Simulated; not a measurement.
# Collinear magnetic orders of CeAl3Au

Wanted: the moments of CeAl3Au and the energy of each order that was tried.

Method: PBE with U = 6 eV on Ce f; plane-wave spin-polarised DFT, collinear, default PAW files, self-consistent single point.

**Measured values to reproduce.**

For CeAuAl3, tetragonal BaNiSn3-type (arc-melted, annealed polycrystal, 0.3 K), “Muon spin rotation and neutron scattering study of the non-centrosymmetric tetragonal compound CeAuAl3” (2015, arxiv:1501.00286) gives, by neutron powder diffraction: moment (ordered Ce moment in the ab-plane) 1.05 ± 0.09 μB [analysis dominated by one Bragg reflection at 20 Å, with a systematic error of typically …].

Report form: the programs' logs are mostly left out.

In doubt: a part-filled 4f shell, where there is one, can sit in one of many states (steps 2, 3, 5, 6), so energies may not be the lowest and differences between runs may mislead; couplings from runs with rigid moments are approximate, which bears on exchange couplings and what follows from them; derivatives with an open 4f shell can jump between states (in some of the runs), which bears on exchange couplings and what follows from them.

### Step 1. Starting point

It takes space group I4mm (No. 107, tetragonal). Conventional cell: a = 4.318 Å, b = 4.318 Å, c = 10.908 Å, α = 90.00°, β = 90.00°, γ = 90.00°. Nearest to Ce lie 12 Al at 3.21 to 3.58 Å and 4 Au at 3.40 Å. Al has 1 Au at 2.49 Å and 4 Al at 2.70 Å and 4 Ce at 3.21 Å nearest. Al has 2 Au at 2.55 Å and 6 Al at 2.70 to 3.05 Å and 4 Ce at 3.38 to 3.58 Å nearest. Nearest to Au lie 5 Al at 2.49 to 2.55 Å and 4 Ce at 3.40 Å. Farther neighbours are not listed.

### Step 2. Run 1 (ferro +)

The first start has every moment pointing the same way.

File input.yaml:

```yaml
crystal:
  lattice:
    - [-2.15886295, 2.15886295, 5.45420408]
    - [2.15886295, -2.15886295, 5.45420408]
    - [2.15886295, 2.15886295, -5.45420408]
  atoms:
    - { symbol: Ce, position: [0.99125954, 0.99125954, 0.0], spin: 1.0 }
    - { symbol: Al, position: [0.4014362, 0.4014362, 0.0] }
    - { symbol: Al, position: [0.25298716, 0.75298716, 0.5] }
    - { symbol: Al, position: [0.75298716, 0.25298716, 0.5] }
    - { symbol: Au, position: [0.62932994, 0.62932994, 0.0] }
magnetization:
  spin_polarized: true
kpoints:
  mp_grid: { grid: [12, 12, 12] }
hamiltonian:
  xc: pbe
  hubbard: { sites: [{ species: Ce, l: f, u_eff: 6.0 }] }
scf:
  occupations: { method: fermi_dirac, width: 0.05 }
checkpoint:
  write: ground.run
  compress: false
  write_wavefunctions: false
  write_every: 100000
```

Started as:

```bash
dft run input.yaml --threads 4 --pin off --max-ram 8192MiB --backend cpu --events-out ev --progress --plain --runs-dir out
```

Elapsed: 87 s, on 4 threads of Arm Neoverse V2, shared host; peak memory 1.4 GiB; 5 min of CPU time.

Site moment by atom:

```
atom  site moment (μB)
 Ce1             0.993
 Al2            -0.003
 Al3            -0.004
 Al4            -0.004
 Au5            -0.003
```

The run ends ferromagnetic, with moments up to 0.993 μB.

### Step 3. Order 2, typed as antiferro q=(0,1/2,0) +−

Wavevectors q are in fractions of the reciprocal vectors of the first cell as typed.

Opposed moments come next; the k mesh has the same density, so that energies compare.

To compare like with like, the orbital state of the lowest run so far is carried over.

The cell is doubled to 10 atoms to hold this order.

File input.yaml:

```yaml
crystal:
  lattice:
    - [-2.15886295, 2.15886295, 5.45420408]
    - [4.3177259, -4.3177259, 10.90840816]
    - [2.15886295, 2.15886295, -5.45420408]
  atoms:
    - { symbol: Ce, position: [0.99125954, 0.49562977, 0.0], spin: 1.0 }
    - { symbol: Ce, position: [0.99125954, 0.99562977, 0.0], spin: -1.0 }
    - { symbol: Al, position: [0.4014362, 0.2007181, 0.0] }
    - { symbol: Al, position: [0.4014362, 0.7007181, 0.0] }
    - { symbol: Al, position: [0.25298716, 0.37649358, 0.5] }
    - { symbol: Al, position: [0.25298716, 0.87649358, 0.5] }
    - { symbol: Al, position: [0.75298716, 0.12649358, 0.5] }
    - { symbol: Al, position: [0.75298716, 0.62649358, 0.5] }
    - { symbol: Au, position: [0.62932994, 0.31466497, 0.0] }
    - { symbol: Au, position: [0.62932994, 0.81466497, 0.0] }
magnetization:
  spin_polarized: true
kpoints:
  mp_grid: { grid: [12, 6, 12] }
hamiltonian:
  xc: pbe
  hubbard:
    occupation_matrices:
      a0_more:
        matrix:
          - [0.0049, 0.0, 0.0, 0.0, 0.0, 0.0, 0.0]
          - [0.0, 0.003, 0.0, 0.0, 0.0, 0.0007, 0.0]
          - [0.0, 0.0, 0.003, 0.0, 0.0, 0.0, -0.0007]
          - [0.0, 0.0, 0.0, 0.005, 0.0, 0.0, 0.0]
          - [0.0, 0.0, 0.0, 0.0, 0.9908, 0.0, 0.0]
          - [0.0, 0.0007, 0.0, 0.0, 0.0, 0.0036, 0.0]
          - [0.0, 0.0, -0.0007, 0.0, 0.0, 0.0, 0.0036]
      a0_less:
        matrix:
          - [0.0045, 0.0, 0.0, 0.0, 0.0, 0.0, 0.0]
          - [0.0, 0.0029, 0.0, 0.0, 0.0, 0.0007, 0.0]
          - [0.0, 0.0, 0.0029, 0.0, 0.0, 0.0, -0.0007]
          - [0.0, 0.0, 0.0, 0.0047, 0.0, 0.0, 0.0]
          - [0.0, 0.0, 0.0, 0.0, 0.0044, 0.0, 0.0]
          - [0.0, 0.0007, 0.0, 0.0, 0.0, 0.0034, 0.0]
          - [0.0, 0.0, -0.0007, 0.0, 0.0, 0.0, 0.0034]
    sites:
      - { site: 0, l: f, u_eff: 6.0, starting_ns: [{ spin: up, occupation_matrix: a0_more }, { spin: down, occupation_matrix: a0_less }] }
      - { site: 1, l: f, u_eff: 6.0, starting_ns: [{ spin: up, occupation_matrix: a0_less }, { spin: down, occupation_matrix: a0_more }] }
scf:
  occupations: { method: fermi_dirac, width: 0.05 }
  lower_state_search: "off"
checkpoint:
  write: ground.run
  compress: false
  write_wavefunctions: false
  write_every: 100000
```

Elapsed: 2.5 min, on 4 threads; peak memory 4.1 GiB.

Site moment by atom:

```
atom  site moment (μB)
 Ce1             0.997
 Ce2            -0.997
 Al3             0.000
 Al4             0.000
 Al5            -0.001
 Al6             0.001
 Al7             0.001
 Al8            -0.001
 Au9             0.000
Au10             0.000
```

The run ends antiferromagnetic, with moments up to 0.997 μB.

### Step 4. Start 3: antiferro q=(0,0,1/2) +−

The shells start from the occupation matrices of the lowest run so far, in the hope that the orders share one orbital state.

The cell is doubled to 10 atoms to hold this order.

This run holds the same structure in another cell (b 12.501 → 6.251 Å, c 6.251 → 12.501 Å).

File input.yaml:

```yaml
crystal:
  lattice:
    - [-2.15886295, 2.15886295, 5.45420408]
    - [2.15886295, -2.15886295, 5.45420408]
    - [4.3177259, 4.3177259, -10.90840816]
  atoms:
    - { symbol: Ce, position: [0.99125954, 0.99125954, 0.0], spin: 1.0 }
    - { symbol: Ce, position: [0.99125954, 0.99125954, 0.5], spin: -1.0 }
    - { symbol: Al, position: [0.4014362, 0.4014362, 0.0] }
    - { symbol: Al, position: [0.4014362, 0.4014362, 0.5] }
    - { symbol: Al, position: [0.25298716, 0.75298716, 0.25] }
    - { symbol: Al, position: [0.25298716, 0.75298716, 0.75] }
    - { symbol: Al, position: [0.75298716, 0.25298716, 0.25] }
    - { symbol: Al, position: [0.75298716, 0.25298716, 0.75] }
    - { symbol: Au, position: [0.62932994, 0.62932994, 0.0] }
    - { symbol: Au, position: [0.62932994, 0.62932994, 0.5] }
magnetization:
  spin_polarized: true
kpoints:
  mp_grid: { grid: [12, 12, 6] }
hamiltonian:
  xc: pbe
  hubbard:
    occupation_matrices:
      a0_more:
        matrix:
          - [0.0049, 0.0, 0.0, 0.0, 0.0, 0.0, 0.0]
          - [0.0, 0.003, 0.0, 0.0, 0.0, 0.0007, 0.0]
          - [0.0, 0.0, 0.003, 0.0, 0.0002, 0.0, -0.0007]
          - [0.0, 0.0, 0.0, 0.005, 0.0, 0.0, 0.0]
          - [0.0, 0.0, 0.0002, 0.0, 0.9908, 0.0, -0.0001]
          - [0.0, 0.0007, 0.0, 0.0, 0.0, 0.0036, 0.0]
          - [0.0, 0.0, -0.0007, 0.0, -0.0001, 0.0, 0.0036]
      a0_less:
        matrix:
          - [0.0045, 0.0, 0.0, 0.0, 0.0, 0.0, 0.0]
          - [0.0, 0.0028, 0.0, 0.0, 0.0, 0.0006, 0.0]
          - [0.0, 0.0, 0.0028, 0.0, 0.0, 0.0, -0.0006]
          - [0.0, 0.0, 0.0, 0.0047, 0.0, 0.0, 0.0]
          - [0.0, 0.0, 0.0, 0.0, 0.0044, 0.0, 0.0]
          - [0.0, 0.0006, 0.0, 0.0, 0.0, 0.0034, 0.0]
          - [0.0, 0.0, -0.0006, 0.0, 0.0, 0.0, 0.0034]
    sites:
      - { site: 0, l: f, u_eff: 6.0, starting_ns: [{ spin: up, occupation_matrix: a0_more }, { spin: down, occupation_matrix: a0_less }] }
      - { site: 1, l: f, u_eff: 6.0, starting_ns: [{ spin: up, occupation_matrix: a0_less }, { spin: down, occupation_matrix: a0_more }] }
scf:
  occupations: { method: fermi_dirac, width: 0.05 }
  lower_state_search: "off"
checkpoint:
  write: ground.run
  compress: false
  write_wavefunctions: false
  write_every: 100000
```

Elapsed: 4.2 min, on 4 threads; peak memory 6.3 GiB.

The run was cut off at the time limit after its SCF loop had closed; no result of it is taken.

The program's message: “Error: SIGTERM received: cancelled by the caller after 1 completed SCF iterations”

### Step 5. Run 4 (antiferro q=(1/2,1/2,1/2) +−)

The density is converged from the given moments; the state reached depends on that start.

The shells start from the occupation matrices of the lowest run so far, in the hope that the orders share one orbital state.

The cell is doubled to 10 atoms to hold this order.

This run holds the same structure in another cell (a 6.251 → 12.501 Å, b 12.501 → 10.908 Å, c 6.251 → 4.318 Å, α 139.6 → 90.0°, β 139.6 → 69.8°, γ 58.5 → 29.2°).

input.yaml, the sections that differ from step 4:

```yaml
crystal:
  lattice:
    - [-4.3177259, 4.3177259, 10.90840816]
    - [0.0, 0.0, 10.90840816]
    - [0.0, 4.3177259, 0.0]
  atoms:
    - { symbol: Ce, position: [0.0, 0.99125954, 0.0], spin: 1.0 }
    - { symbol: Ce, position: [0.5, 0.99125954, 0.0], spin: -1.0 }
    - { symbol: Al, position: [0.0, 0.4014362, 0.0] }
    - { symbol: Al, position: [0.5, 0.4014362, 0.0] }
    - { symbol: Al, position: [0.5, 0.75298716, 0.5] }
    - { symbol: Al, position: [0.0, 0.75298716, 0.5] }
    - { symbol: Al, position: [0.0, 0.25298716, 0.5] }
    - { symbol: Al, position: [0.5, 0.25298716, 0.5] }
    - { symbol: Au, position: [0.0, 0.62932994, 0.0] }
    - { symbol: Au, position: [0.5, 0.62932994, 0.0] }
kpoints:
  mp_grid: { grid: [6, 12, 12] }
# magnetization, hamiltonian, scf, checkpoint: as in step 4
```

Run time: 3.3 min. Hardware: 4 threads; peak memory 4.4 GiB; 13 min of CPU time.

The run ends antiferromagnetic, with moments up to 0.995 μB.

### Step 6. Run 5 (ferro +)

A self-consistent run from these starting moments shows which magnetic state they lead to.

An open shell under U can end in several orbital states, so this order is run again from the occupation matrices of the lowest run so far.

File input.yaml:

```yaml
crystal:
  lattice:
    - [-2.15886295, 2.15886295, 5.45420408]
    - [2.15886295, -2.15886295, 5.45420408]
    - [2.15886295, 2.15886295, -5.45420408]
  atoms:
    - { symbol: Ce, position: [0.99125954, 0.99125954, 0.0], spin: 1.0 }
    - { symbol: Al, position: [0.4014362, 0.4014362, 0.0] }
    - { symbol: Al, position: [0.25298716, 0.75298716, 0.5] }
    - { symbol: Al, position: [0.75298716, 0.25298716, 0.5] }
    - { symbol: Au, position: [0.62932994, 0.62932994, 0.0] }
magnetization:
  spin_polarized: true
kpoints:
  mp_grid: { grid: [12, 12, 12] }
hamiltonian:
  xc: pbe
  hubbard:
    occupation_matrices:
      a0_more:
        matrix:
          - [0.0049, 0.0, 0.0, 0.0, 0.0, 0.0, 0.0]
          - [0.0, 0.003, 0.0, 0.0, 0.0, 0.0007, 0.0]
          - [0.0, 0.0, 0.003, 0.0, 0.0002, 0.0, -0.0007]
          - [0.0, 0.0, 0.0, 0.005, 0.0, 0.0, 0.0]
          - [0.0, 0.0, 0.0002, 0.0, 0.9908, 0.0, -0.0001]
          - [0.0, 0.0007, 0.0, 0.0, 0.0, 0.0036, 0.0]
          - [0.0, 0.0, -0.0007, 0.0, -0.0001, 0.0, 0.0036]
      a0_less:
        matrix:
          - [0.0045, 0.0, 0.0, 0.0, 0.0, 0.0, 0.0]
          - [0.0, 0.0028, 0.0, 0.0, 0.0, 0.0006, 0.0]
          - [0.0, 0.0, 0.0028, 0.0, 0.0, 0.0, -0.0006]
          - [0.0, 0.0, 0.0, 0.0047, 0.0, 0.0, 0.0]
          - [0.0, 0.0, 0.0, 0.0, 0.0044, 0.0, 0.0]
          - [0.0, 0.0006, 0.0, 0.0, 0.0, 0.0034, 0.0]
          - [0.0, 0.0, -0.0006, 0.0, 0.0, 0.0, 0.0034]
    sites:
      - { site: 0, l: f, u_eff: 6.0, starting_ns: [{ spin: up, occupation_matrix: a0_more }, { spin: down, occupation_matrix: a0_less }] }
scf:
  occupations: { method: fermi_dirac, width: 0.05 }
  lower_state_search: "off"
checkpoint:
  write: ground.run
  compress: false
  write_wavefunctions: false
  write_every: 100000
```

Run time: 2.4 min. Hardware: 4 threads; peak memory 2.7 GiB; 9.2 min of CPU time.

The run ends ferromagnetic, with moments up to 0.993 μB.

It ends on the same state as the earlier run of this order.

### Step 7. Energies of the orders

Lowest of the starts tried; no proof of the ground state. Ranking, by row:

```
                 typed order        final state  order kept  energy over the lowest (meV an atom)  energy (meV a magnetic atom)  largest moment (μB)  net moment (μB a cell)  atoms
    antiferro q=(0,1/2,0) +-  antiferromagnetic         yes                                     0                             0                0.997                       0     10
antiferro q=(1/2,1/2,1/2) +-  antiferromagnetic         yes                                 0.015                         0.075                0.995                       0     10
                     ferro +      ferromagnetic         yes                                 0.036                         0.181                0.993                   1.016      5
```

### Step 8. Against a Heisenberg model

Couplings from a run on the lowest state (rigid moments), for some of the shells:

```
 pair  distance (Å)  mean J (meV)  range within the shell (meV)
Ce–Ce          4.32       -0.0132                             0
Ce–Ce          6.11        0.0059                             0
Ce–Ce          6.25       0.00381                             0
Ce–Ce          8.64      -0.00698                             0
Ce–Ce          8.74      -0.00921                             0
Ce–Ce          9.65      -0.00168                             0
Ce–Ce         10.66       0.00536                             0
```

With E = −Σ J e·e over ordered pairs, summed pair by pair out to 10.91 Å, the orders cost (meV a magnetic atom):

```
                 typed order  self-consistent  from the couplings
    antiferro q=(0,1/2,0) +-              0.0                 0.0
antiferro q=(1/2,1/2,1/2) +-              0.1                 0.0
                     ferro +              0.2                 0.1
```

### Step 9. Results

* lowest state found: antiferromagnetic (typed antiferro q=(0,1/2,0) +−)
* largest site moment in that state: 0.997 μB
* net moment a cell in that state: 0 μB
* next state: antiferromagnetic, 0.0753 meV a magnetic atom higher

**Reading.** Of the runs that finished, the antiferromagnetic state from the start «antiferro q=(0,1/2,0) +−» lies lowest, with moments up to 0.997 μB, 0.075 meV a magnetic atom below the next, another antiferromagnetic state. The two lowest states lie so close that the mesh, the functional or spin–orbit coupling could swap them. The moments on Ce change by no more than 1 % between the orders, so they keep their size. A coupling run on the lowest state with moments reads a negative rotation (-0.37 meV a cell at q = (0.00, 0.00, 0.29) of its cell, a point of a coarse mesh), so another order, collinear or not, may lie lower; for orders in the ranking the self-consistent energies outweigh this reading. The couplings rank the orders otherwise than the self-consistent runs; why was not tested. Not in the ranking, since the run did not finish: «antiferro q=(0,0,1/2) +−».

**Limits.** Only free energies at a smearing of 0.05 eV are compared; with states at the Fermi level the differences shift at zero width. Only the starts of this study were tried; further patterns, canted and longer-period orders are not in the ranking. Computed site moments are spin alone, inside a sphere; measured ones hold the orbital part as well. The cell is a computed entry of a database, at its computed volume; whether it is the phase that this substance takes at low temperature was not checked, so the results belong to this structure alone. The program's own search for lower states was off in the run that this rests on. Compounds of Ce, Sm and Yb can be of mixed valence; a U then imposes a local moment that the real crystal need not have. Open f shells have many stationary orbital fillings and no spin–orbit coupling acts here, so the state need not be the lowest and spin-only moments miss the orbital part.

Calculation against experiment:

| quantity | measured | PBE with U = 6 eV on Ce f |
| --- | --- | --- |
| moment (Ce) (μB) | 1.05 | 1.00 (-5.0 %) |

Measured values from arxiv:1501.00286 (2015).

Verdict: The moment is off by -5.0 %. No cell relaxation is part of this session.

[Logs and program files are shortened in this print: banners, set-up blocks, solver, clock and traceback lines can be left out without a mark of their own.]

[Logs are printed without paths, hosts, clocks, repeated set-up lines and the standing remarks that a program may print on its own settings, such as how far it seeks lower states.]

[Hosts, paths, dates, database ids (printed as entryN), source tags and the programs' standing remarks are cut or masked in the printed files.]

[Where a cell is said to come from a database of computed structures, the database is the Materials Project.]
